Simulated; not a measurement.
**Charge trapping in a frame of liquid (Cs,K,Na)Cl from 1000 K (282 atoms)**

Aim: add and remove one electron in a frame of liquid (Cs,K,Na)Cl from 1000 K (282 atoms), with atoms held and relaxed, and read trapping energy and localisation.

Calculated with an electronic-structure code; Kohn-Sham DFT, LDA, PAW (set soft_2), plane waves.

## Step 1: Set-up

The cell holds 282 atoms: 39 Cs, 34 K, 68 Na and 141 Cl. Cell: a = 22.620 Å, b = 22.620 Å, c = 22.620 Å, α = 90.0°, β = 90.0°, γ = 90.0°. 282 atoms (39 Cs, 34 K, 68 Na, 141 Cl) placed at random at 2.02 g/cm³, melted at 1600 K for 10 ps at fixed volume with the Lennard-Jones and Coulomb ion parameters for SPC/E (Joung and Cheatham, J. Phys. Chem. B 112, 9020 (2008)), full charges. Snapshot at the end of a hold of 15 ps at 1000 K and zero pressure.

Limits known from the start: The starting topology of bonds comes from the classical model, and needn't be the one that DFT or experiment would give. The ion parameters were fitted for water, not for melts, so the density of this cell may lie well off the real melt's. Only the Γ point is sampled, in a cell whose shortest periodic width is 23 Å. The levels lack spin–orbit coupling, which is large for the heavy elements here. The liquid is relaxed first, so the results are those of a frozen frame at zero temperature.

## Step 2: Single point at the start

A single point comes first, to see the forces before anything moves.

File input.yaml:

```yaml
crystal:
  lattice:
    - [22.61973, 0.0, 0.0]
    - [0.0, 22.61973, 0.0]
    - [0.0, 0.0, 22.61973]
  atoms:
    - { symbol: Cs, position: [0.65566, 0.72989, 0.68263] }
    - { symbol: Cs, position: [0.71037, 0.40466, 0.74644] }
    - { symbol: Cs, position: [0.117, 0.59647, 0.87402] }
    - { symbol: Cs, position: [0.78302, 0.53659, 0.41188] }
    - { symbol: Cs, position: [0.21355, 0.91186, 0.66583] }
    - { symbol: Cs, position: [0.86835, 0.66111, 0.85598] }
    - { symbol: Cs, position: [0.28186, 0.33662, 0.37129] }
    - { symbol: Cs, position: [0.51795, 0.83102, 0.87411] }
    - { symbol: Cs, position: [0.19078, 0.30394, 0.01613] }
    - { symbol: Cs, position: [0.48958, 0.36922, 0.81093] }
    - { symbol: Cs, position: [0.40725, 0.9669, 0.67912] }
    - { symbol: Cs, position: [0.33928, 0.75288, 0.01371] }
    - { symbol: Cs, position: [0.98245, 0.90215, 0.67201] }
    - { symbol: Cs, position: [0.52036, 0.28753, 0.61532] }
    - { symbol: Cs, position: [0.05214, 0.37244, 0.21313] }
    - { symbol: Cs, position: [0.82444, 0.02417, 0.66478] }
    - { symbol: Cs, position: [0.34142, 0.32057, 0.58504] }
    - { symbol: Cs, position: [0.6439, 0.24999, 0.00237] }
    - { symbol: Cs, position: [0.69682, 0.70117, 0.92579] }
    - { symbol: Cs, position: [0.22214, 0.50113, 0.55637] }
    - { symbol: Cs, position: [0.06913, 0.83468, 0.53781] }
    - { symbol: Cs, position: [0.66168, 0.91782, 0.27917] }
    - { symbol: Cs, position: [0.86097, 0.88843, 0.23908] }
    - { symbol: Cs, position: [0.47013, 0.25263, 0.30281] }
    - { symbol: Cs, position: [0.70029, 0.55916, 0.09597] }
    - { symbol: Cs, position: [0.0301, 0.07365, 0.55185] }
    - { symbol: Cs, position: [0.67004, 0.481, 0.59496] }
    - { symbol: Cs, position: [0.01968, 0.12991, 0.09622] }
    - { symbol: Cs, position: [0.3579, 0.72313, 0.40647] }
    - { symbol: Cs, position: [0.33055, 0.17385, 0.37652] }
    - { symbol: Cs, position: [0.95917, 0.20404, 0.25658] }
    - { symbol: Cs, position: [0.12125, 0.81391, 0.27974] }
    [... 244 atom lines left out ...]
    - { symbol: Cl, position: [0.52678, 0.29265, 0.18977] }
    - { symbol: Cl, position: [0.56242, 0.84857, 0.73586] }
    - { symbol: Cl, position: [0.52033, 0.04702, 0.6844] }
    - { symbol: Cl, position: [0.26736, 0.03256, 0.39888] }
    - { symbol: Cl, position: [0.82102, 0.52234, 0.2664] }
    - { symbol: Cl, position: [0.31164, 0.74399, 0.27918] }
kpoints:
  mp_grid: { grid: [1, 1, 1] }
hamiltonian:
  xc: lda
scf:
  occupations: { method: gaussian, width: 0.025 }
output:
  forces: true
```

Command:

```sh
$ dft run input.yaml --threads 5 --pin off --max-ram 76800MiB --backend cuda --events-out ev --progress --plain --runs-dir out
```

Numbers of over 12 decimals in the logs are rounded to 6 here.

What it wrote:

```text
[...]
Pseudopotentials: kind: paw
Pseudopotential: Cs, paw, valence charge 9, recommended cutoff 420 eV (normal), Cs.paw
Pseudopotential: K, paw, valence charge 9, recommended cutoff 420 eV (normal), K.paw
Pseudopotential: Na, paw, valence charge 9, recommended cutoff 420 eV (normal), Na.paw
Pseudopotential: Cl, paw, valence charge 7, recommended cutoff 420 eV (normal), Cl.paw
[... 3 lines on functional and potentials left out ...]
device memory: the entry about to start is reckoned to put 35.2 GiB on a device that reports 66.2 GiB free
GPU FFT provider: cuFFT
GPU libraries: cuBLAS 13.8.2, cuFFT 12.4.0, cuSOLVER 12.3.4
Crystal: 282 atoms, lattice volume = 11573.434 Å³
Basis set: ecut = 420 eV, 226375 PW (Γ)
Bands: 1410, of which v1, the nominal top of the filled ones, is band 1128 counted from 1 (1127 counted from 0)
Symmetry: 1 space group operations
Space group: P1 (ITA 1), of the structure as read, at distance tolerance 2.3e-4 Å
k-points: 1
[... 13 lines on functional and potentials left out ...]
Initial density: superposition of atomic densities (neutral atoms: chi_scale 0, normalization atom), corrected by the library's trained network
Initial wavefunctions: pseudopotential atomic-orbital guess
GPU buffer pool allocated for 4096000 grid points (all kernels)
GPU transforms: local potential and band sums: pruned to the plane-wave sphere, on 150×150×150
GPU projectors: on the FFT box's points about the atoms, with room for 2119736 of them (16 bands a pass); a geometry past the room, sums that fail their trial, or a want of GPU memory keeps the tables, and a block in half precision can take them where they are the faster
[...]
SCF iter   1: F=—  HF=-512961.100787 eV  |F-HF|=—  |Δ(HF+E_count)|=         —  Δρ=4.99e-3  dr2=2.88e0  ethr=1.77e-3  ⟨swp⟩=7.0  Hψ=5828  notcnv=0  defer=209
preconditioner: auto → Resta (q_TF=auto, 2.077 Å⁻¹)  ε∞=2.5  [insulator: Δε(μ)=2.693 eV  Ē_g=11.127 eV  σ=0.025 eV  W_gap=1.00  n_scr=1742 (ndim 8)  ℏωp=13.7 eV  f_vac=0.274  D(μ)=0.00/eV (n_scr^D=0)  ε∞_Penn≈2.5]
SCF iter   2: F=—  HF=-512960.173765 eV  |F-HF|=—  |Δ(HF+E_count)|=   9.27e-1  Δρ=2.17e-3  dr2=4.38e-1  ethr=1.28e-4  ⟨swp⟩=2.0  Hψ=2655  notcnv=0  defer=275
SCF iter   3: F=—  HF=-512960.050710 eV  |F-HF|=—  |Δ(HF+E_count)|=   1.23e-1  Δρ=5.57e-4  dr2=4.25e-2  ethr=1.94e-5  ⟨swp⟩=2.0  Hψ=1565  notcnv=0  defer=172
automatic band count: iteration 3 solves 1307 bands in place of 1410: the levels show a gap, and the empty bands left out lie too high to hold charge; the band table lists the bands solved (type scf.n_extra_bands for more)
SCF iter   4: F=—  HF=-512960.045698 eV  |F-HF|=—  |Δ(HF+E_count)|=   5.01e-3  Δρ=9.79e-5  dr2=1.70e-3  ethr=1.88e-6  ⟨swp⟩=2.0  Hψ=1555  notcnv=0  defer=172
SCF iter   5: F=—  HF=-512960.046417 eV  |F-HF|=—  |Δ(HF+E_count)|=   7.19e-4  Δρ=4.15e-5  dr2=2.69e-4  ethr=7.53e-8  ⟨swp⟩=2.0  Hψ=2247  notcnv=0  defer=172
SCF iter   6: F=—  HF=-512960.042664 eV  |F-HF|=—  |Δ(HF+E_count)|=   3.75e-3  Δρ=7.98e-6  dr2=1.43e-5  ethr=1.19e-8  ⟨swp⟩=2.0  Hψ=2421  notcnv=0  defer=172
SCF iter   7: F=—  HF=-512960.042678 eV  |F-HF|=—  |Δ(HF+E_count)|=   1.37e-5  Δρ=3.31e-6  dr2=2.11e-6  ethr=6.36e-10  ⟨swp⟩=3.0  Hψ=2499  notcnv=0  defer=172
SCF iter   8: F=—  HF=-512960.042679 eV  |F-HF|=—  |Δ(HF+E_count)|=   7.13e-7  Δρ=9.94e-7  dr2=2.08e-7  ethr=9.34e-11  ⟨swp⟩=3.0  Hψ=2207  notcnv=0  defer=172
SCF iter   9: F=-512960.042679 eV  HF=-512960.042679 eV  |F-HF|=2.41e-8  |Δ(HF+E_count)|=   2.24e-7  Δρ=2.87e-7  dr2=2.04e-8  ethr=4.43e-12  ⟨swp⟩=4.0  Hψ=4108  notcnv=0
SCF 1 converged in 9 iterations: F = -512960.042679 eV  dr2 = 2.04e-8
[...]
SCF converged after 9 iterations
Free energy (F): -512960.042679 eV
Harris-Foulkes:  -512960.042679 eV  (|F-HF|=2.41e-8)
Internal energy: -512960.042679 eV  (E = F + TS)
E sigma→0 (E₀):  -512960.042679 eV
Fermi energy:    1.347808 eV
--- Per-component energies (eV) ---
[...]
Σ components = -512960.042679   (vs F -512960.042679, Δ=0.00e0)
--- Forces (eV/Å), atoms counted from 1 ---
  atom   1  Cs     0.08425330    -0.17924906     0.04254712
  atom   2  Cs     0.02420036    -0.19694162     0.18402830
  atom   3  Cs    -0.33056132    -0.13100011    -0.38751866
  atom   4  Cs     0.24514307     0.43170124     0.07539829
[...]
atom 282  Cl    -0.25979187     0.30979001    -0.61081235
  max |Σ_I F_I| component: 8.51e-5 eV/Å
```

Wall time 8.5 s (1 × NVIDIA H100 80GB HBM3 with 5 threads of AMD EPYC 7R13 (Zen 3), shared host); peak memory 2.5 GiB; 16 s of CPU time.

That memory is the host's; the program planned 35.2 GiB on the GPU.

The r.m.s. force at the start is 0.30 eV/Å.

## Step 3: Relaxation

The atoms are relaxed in the fixed cell, aiming at the force tolerance of the input.

File input.yaml:

```yaml
crystal:
  lattice:
    - [22.61973, 0.0, 0.0]
    - [0.0, 22.61973, 0.0]
    - [0.0, 0.0, 22.61973]
  atoms:
    [... the 282 atom lines of step 2 ...]
kpoints:
  mp_grid: { grid: [1, 1, 1] }
hamiltonian:
  xc: lda
scf:
  occupations: { method: gaussian, width: 0.025 }
output:
  forces: true
relax:
  f_tol: 0.06
  max_steps: 150
```

What it wrote:

```text
[...]
GPU FFT provider: cuFFT
GPU libraries: cuBLAS 13.8.2, cuFFT 12.4.0, cuSOLVER 12.3.4
Crystal: 282 atoms, lattice volume = 11573.434 Å³
Basis set: ecut = 420 eV, 226375 PW (Γ)
Bands: 1410, of which v1, the nominal top of the filled ones, is band 1128 counted from 1 (1127 counted from 0)
Symmetry: 1 space group operations
[...]
k-points: 1
[...]
GPU buffer pool allocated for 4096000 grid points (all kernels)
[...]
SCF iter   1: F=—  HF=-512961.100781 eV  |F-HF|=—  |Δ(HF+E_count)|=         —  Δρ=4.99e-3  dr2=2.88e0  ethr=1.77e-3  ⟨swp⟩=7.0  Hψ=5828  notcnv=0  defer=209
[...]
SCF iter   5: F=—  HF=-512960.042641 eV  |F-HF|=—  |Δ(HF+E_count)|=   7.19e-4  Δρ=4.17e-5  dr2=2.67e-4  ethr=7.56e-8  ⟨swp⟩=2.0  Hψ=2247  notcnv=0  defer=275
SCF iter   6: F=-512960.042676 eV  HF=-512960.042665 eV  |F-HF|=1.13e-5  |Δ(HF+E_count)|=   2.40e-5  Δρ=8.26e-6  dr2=1.49e-5  ethr=3.99e-9  ⟨swp⟩=2.0  Hψ=4791  notcnv=0
SCF 1 converged in 6 iterations: F = -512960.042676 eV  dr2 = 1.49e-5
[...]
relax step   1: F+E_penalty+E_count = -512960.04267607 eV  Δ(F+E_penalty+E_count) = +0.000e0 eV  max|allowed force component| = 1.291e0 eV/Å  Δτ_max = 0.0000 Å  (6 SCF iters, dr2 threshold 9.00e-5 eV, accepted)
[... from here on, the SCF cycles and remarks between the steps are left out ...]
relax step   2: F+E_penalty+E_count = -512969.54822629 eV  Δ(F+E_penalty+E_count) = -9.506e0 eV  max|allowed force component| = 5.967e-1 eV/Å  Δτ_max = 0.1971 Å  (6 SCF iters, dr2 threshold 1.00e-4 eV, accepted)
relax step   3: F+E_penalty+E_count = -512975.65686027 eV  Δ(F+E_penalty+E_count) = -6.109e0 eV  max|allowed force component| = 4.412e-1 eV/Å  Δτ_max = 0.1951 Å  (6 SCF iters, dr2 threshold 2.23e-5 eV, accepted)
relax step   4: F+E_penalty+E_count = -512979.39993890 eV  Δ(F+E_penalty+E_count) = -3.743e0 eV  max|allowed force component| = 4.060e-1 eV/Å  Δτ_max = 0.1951 Å  (6 SCF iters, dr2 threshold 4.16e-5 eV, accepted)
relax step   5: F+E_penalty+E_count = -512981.83028429 eV  Δ(F+E_penalty+E_count) = -2.430e0 eV  max|allowed force component| = 3.069e-1 eV/Å  Δτ_max = 0.1950 Å  (6 SCF iters, dr2 threshold 9.01e-5 eV, accepted)
relax step   6: F+E_penalty+E_count = -512983.75851168 eV  Δ(F+E_penalty+E_count) = -1.928e0 eV  max|allowed force component| = 2.135e-1 eV/Å  Δτ_max = 0.1951 Å  (6 SCF iters, dr2 threshold 5.38e-5 eV, accepted)
relax step   7: F+E_penalty+E_count = -512985.29084342 eV  Δ(F+E_penalty+E_count) = -1.532e0 eV  max|allowed force component| = 1.483e-1 eV/Å  Δτ_max = 0.1907 Å  (6 SCF iters, dr2 threshold 2.21e-5 eV, accepted)
relax step   8: F+E_penalty+E_count = -512986.44623070 eV  Δ(F+E_penalty+E_count) = -1.155e0 eV  max|allowed force component| = 1.752e-1 eV/Å  Δτ_max = 0.1950 Å  (6 SCF iters, dr2 threshold 1.06e-5 eV, accepted)
relax step   9: F+E_penalty+E_count = -512987.36973854 eV  Δ(F+E_penalty+E_count) = -9.235e-1 eV  max|allowed force component| = 3.881e-1 eV/Å  Δτ_max = 0.1921 Å  (6 SCF iters, dr2 threshold 1.48e-5 eV, accepted)
relax step  10: F+E_penalty+E_count = -512987.86737383 eV  Δ(F+E_penalty+E_count) = -4.976e-1 eV  max|allowed force component| = 2.440e-1 eV/Å  Δτ_max = 0.1906 Å  (6 SCF iters, dr2 threshold 1.00e-4 eV, accepted)
relax step  11: F+E_penalty+E_count = -512988.49825647 eV  Δ(F+E_penalty+E_count) = -6.309e-1 eV  max|allowed force component| = 1.455e-1 eV/Å  Δτ_max = 0.1950 Å  (6 SCF iters, dr2 threshold 2.35e-5 eV, accepted)
relax step  12: F+E_penalty+E_count = -512988.96194018 eV  Δ(F+E_penalty+E_count) = -4.637e-1 eV  max|allowed force component| = 1.362e-1 eV/Å  Δτ_max = 0.1949 Å  (6 SCF iters, dr2 threshold 7.53e-6 eV, accepted)
relax step  13: F+E_penalty+E_count = -512989.42672035 eV  Δ(F+E_penalty+E_count) = -4.648e-1 eV  max|allowed force component| = 1.408e-1 eV/Å  Δτ_max = 0.1949 Å  (6 SCF iters, dr2 threshold 6.60e-6 eV, accepted)
relax step  14: F+E_penalty+E_count = -512989.78172149 eV  Δ(F+E_penalty+E_count) = -3.550e-1 eV  max|allowed force component| = 1.659e-1 eV/Å  Δτ_max = 0.1951 Å  (6 SCF iters, dr2 threshold 1.74e-5 eV, accepted)
relax step  15: F+E_penalty+E_count = -512990.03876875 eV  Δ(F+E_penalty+E_count) = -2.570e-1 eV  max|allowed force component| = 1.935e-1 eV/Å  Δτ_max = 0.1952 Å  (5 SCF iters, dr2 threshold 2.75e-5 eV, accepted)
relax step  16: F+E_penalty+E_count = -512990.25529120 eV  Δ(F+E_penalty+E_count) = -2.165e-1 eV  max|allowed force component| = 2.106e-1 eV/Å  Δτ_max = 0.1953 Å  (5 SCF iters, dr2 threshold 3.74e-5 eV, accepted)
relax step  17: F+E_penalty+E_count = -512990.45618654 eV  Δ(F+E_penalty+E_count) = -2.009e-1 eV  max|allowed force component| = 2.064e-1 eV/Å  Δτ_max = 0.1951 Å  (5 SCF iters, dr2 threshold 4.43e-5 eV, accepted)
relax step  18: F+E_penalty+E_count = -512990.64482636 eV  Δ(F+E_penalty+E_count) = -1.886e-1 eV  max|allowed force component| = 1.618e-1 eV/Å  Δτ_max = 0.1909 Å  (5 SCF iters, dr2 threshold 4.09e-5 eV, accepted)
[...]
relax step  25: F+E_penalty+E_count = -512992.11680536 eV  Δ(F+E_penalty+E_count) = -1.507e-1 eV  max|allowed force component| = 1.100e-1 eV/Å  Δτ_max = 0.1918 Å  (5 SCF iters, dr2 threshold 1.80e-5 eV, accepted)
relax step  26: F+E_penalty+E_count = -512992.25374327 eV  Δ(F+E_penalty+E_count) = -1.369e-1 eV  max|allowed force component| = 1.643e-1 eV/Å  Δτ_max = 0.1950 Å  (6 SCF iters, dr2 threshold 8.11e-6 eV, accepted)
relax step  27: F+E_penalty+E_count = -512992.47173412 eV  Δ(F+E_penalty+E_count) = -2.180e-1 eV  max|allowed force component| = 7.110e-2 eV/Å  Δτ_max = 0.1952 Å  (5 SCF iters, dr2 threshold 1.81e-5 eV, accepted)
relax step  28: F+E_penalty+E_count = -512992.65335086 eV  Δ(F+E_penalty+E_count) = -1.816e-1 eV  max|allowed force component| = 1.443e-1 eV/Å  Δτ_max = 0.1958 Å  (7 SCF iters, accepted)
[...]
relax step  35: F+E_penalty+E_count = -512993.59593456 eV  Δ(F+E_penalty+E_count) = -7.654e-2 eV  max|allowed force component| = 8.750e-2 eV/Å  Δτ_max = 0.1976 Å  (7 SCF iters, accepted)
relax step  36: F+E_penalty+E_count = -512993.67420191 eV  Δ(F+E_penalty+E_count) = -7.827e-2 eV  max|allowed force component| = 1.307e-1 eV/Å  Δτ_max = 0.1995 Å  (7 SCF iters, accepted)
[...]
relax step  39: F+E_penalty+E_count = -512993.83012854 eV  Δ(F+E_penalty+E_count) = -1.114e-7 eV  max|allowed force component| = 4.590e-2 eV/Å  Δτ_max = 0.0000 Å  (2 SCF iters, accepted)
relax step  40: F+E_penalty+E_count = -512993.90543397 eV  Δ(F+E_penalty+E_count) = -7.531e-2 eV  max|allowed force component| = 7.588e-2 eV/Å  Δτ_max = 0.1935 Å  (7 SCF iters, accepted)
[...]
relax step  46: F+E_penalty+E_count = -512994.48126658 eV  Δ(F+E_penalty+E_count) = -9.014e-2 eV  max|allowed force component| = 2.962e-1 eV/Å  Δτ_max = 0.1941 Å  (7 SCF iters, accepted)
[...]
relax step  48: F+E_penalty+E_count = -512994.73351057 eV  Δ(F+E_penalty+E_count) = -1.538e-1 eV  max|allowed force component| = 9.519e-2 eV/Å  Δτ_max = 0.1950 Å  (5 SCF iters, dr2 threshold 1.00e-4 eV, accepted)
relax step  49: F+E_penalty+E_count = -512994.87128882 eV  Δ(F+E_penalty+E_count) = -1.378e-1 eV  max|allowed force component| = 1.017e-1 eV/Å  Δτ_max = 0.1942 Å  (7 SCF iters, accepted)
relax step  50: F+E_penalty+E_count = -512994.98627540 eV  Δ(F+E_penalty+E_count) = -1.150e-1 eV  max|allowed force component| = 1.361e-1 eV/Å  Δτ_max = 0.1944 Å  (7 SCF iters, accepted)
relax step  51: F+E_penalty+E_count = -512995.08606361 eV  Δ(F+E_penalty+E_count) = -9.979e-2 eV  max|allowed force component| = 1.128e-1 eV/Å  Δτ_max = 0.1949 Å  (5 SCF iters, dr2 threshold 1.85e-5 eV, accepted)
relax step  52: F+E_penalty+E_count = -512995.15192438 eV  Δ(F+E_penalty+E_count) = -6.586e-2 eV  max|allowed force component| = 1.228e-1 eV/Å  Δτ_max = 0.1947 Å  (5 SCF iters, dr2 threshold 8.73e-6 eV, accepted)
relax step  53: F+E_penalty+E_count = -512995.22303362 eV  Δ(F+E_penalty+E_count) = -7.111e-2 eV  max|allowed force component| = 7.810e-2 eV/Å  Δτ_max = 0.2000 Å  (5 SCF iters, dr2 threshold 1.03e-5 eV, accepted)
relax step  54: F+E_penalty+E_count = -512995.29639331 eV  Δ(F+E_penalty+E_count) = -7.336e-2 eV  max|allowed force component| = 5.676e-2 eV/Å  Δτ_max = 0.1955 Å  (7 SCF iters, accepted)
relax step  55: F+E_penalty+E_count = -512995.36307324 eV  Δ(F+E_penalty+E_count) = -6.668e-2 eV  max|allowed force component| = 5.640e-2 eV/Å  Δτ_max = 0.1918 Å  (7 SCF iters, accepted)
relax step  56: F+E_penalty+E_count = -512995.41654327 eV  Δ(F+E_penalty+E_count) = -5.347e-2 eV  max|allowed force component| = 6.775e-2 eV/Å  Δτ_max = 0.1909 Å  (7 SCF iters, accepted)
relax step  57: F+E_penalty+E_count = -512995.45025608 eV  Δ(F+E_penalty+E_count) = -3.371e-2 eV  max|allowed force component| = 1.341e-1 eV/Å  Δτ_max = 0.1950 Å  (6 SCF iters, dr2 threshold 4.53e-6 eV, accepted)
relax step  58: F+E_penalty+E_count = -512995.51144382 eV  Δ(F+E_penalty+E_count) = -6.119e-2 eV  max|allowed force component| = 9.270e-2 eV/Å  Δτ_max = 0.1447 Å  (5 SCF iters, dr2 threshold 1.80e-5 eV, accepted)
relax step  59: F+E_penalty+E_count = -512995.58992647 eV  Δ(F+E_penalty+E_count) = -7.848e-2 eV  max|allowed force component| = 7.000e-2 eV/Å  Δτ_max = 0.2000 Å  (6 SCF iters, dr2 threshold 4.11e-6 eV, accepted)
relax step  60: F+E_penalty+E_count = -512995.60163986 eV  Δ(F+E_penalty+E_count) = -1.171e-2 eV  max|allowed force component| = 1.998e-1 eV/Å  Δτ_max = 0.1948 Å  (7 SCF iters, accepted)
relax step  61: F+E_penalty+E_count = -512995.66110134 eV  Δ(F+E_penalty+E_count) = -5.946e-2 eV  max|allowed force component| = 8.712e-2 eV/Å  Δτ_max = 0.2000 Å  (5 SCF iters, dr2 threshold 2.28e-5 eV, accepted)
relax step  62: F+E_penalty+E_count = -512995.69213720 eV  Δ(F+E_penalty+E_count) = -3.104e-2 eV  max|allowed force component| = 6.850e-2 eV/Å  Δτ_max = 0.1979 Å  (7 SCF iters, accepted)
relax step  63: F+E_penalty+E_count = -512995.71243188 eV  Δ(F+E_penalty+E_count) = -2.029e-2 eV  max|allowed force component| = 5.635e-2 eV/Å  Δτ_max = 0.1772 Å  (7 SCF iters, accepted)
SCF converged after 7 iterations
Free energy (F): -512995.712432 eV
[...]
Internal energy: -512995.712432 eV  (E = F + TS)
E sigma→0 (E₀):  -512995.712432 eV
Fermi energy:    1.291218 eV
[...]
Σ components = -512995.712432   (vs F -512995.712432, Δ=0.00e0)
--- Forces (eV/Å), atoms counted from 1 ---
  atom   1  Cs    -0.00625990     0.00549145    -0.00304126
  atom   2  Cs    -0.00303148    -0.00278240     0.00064612
  atom   3  Cs     0.01769713     0.01069971     0.00624085
  atom   4  Cs    -0.04700033     0.00301238    -0.01861414
[...]
atom 282  Cl    -0.00398394    -0.00277235     0.00259380
  max |Σ_I F_I| component: 7.39e-5 eV/Å
--- Relaxed structure (63 steps of the walk, 63 accepted, 0 SCFs on fresh bases) ---
  F+E_penalty+E_count = -512995.71243188 eV   max|allowed force component| = 5.635e-2 eV/Å
  atoms:
    - { symbol: Cs, position: [0.674212, 0.750640, 0.658092] }
    - { symbol: Cs, position: [0.703842, 0.399187, 0.758262] }
    - { symbol: Cs, position: [0.133974, 0.577467, 0.837038] }
    - { symbol: Cs, position: [0.774166, 0.513217, 0.357210] }
[...]
- { symbol: Cl, position: [0.248653, 0.758716, 0.223026] }
```

The job ended after 5.1 min (1 × NVIDIA H100 80GB HBM3 with 5 threads; peak memory 2.7 GiB; 10 min of CPU time).

That memory is the host's; the program planned 35.2 GiB on the GPU.

The relaxation converged after 63 steps, 35.7 eV below its start, with a largest force component of 0.056 eV/Å.

[end of part 1 of 4]

[Logs are printed without paths, hosts, clocks, repeated set-up lines and the standing remarks that a program may print on its own settings, such as how far it seeks lower states.]

[Hosts, paths, dates, database ids (printed as entryN), source tags and the programs' standing remarks are cut or masked in the printed files.]
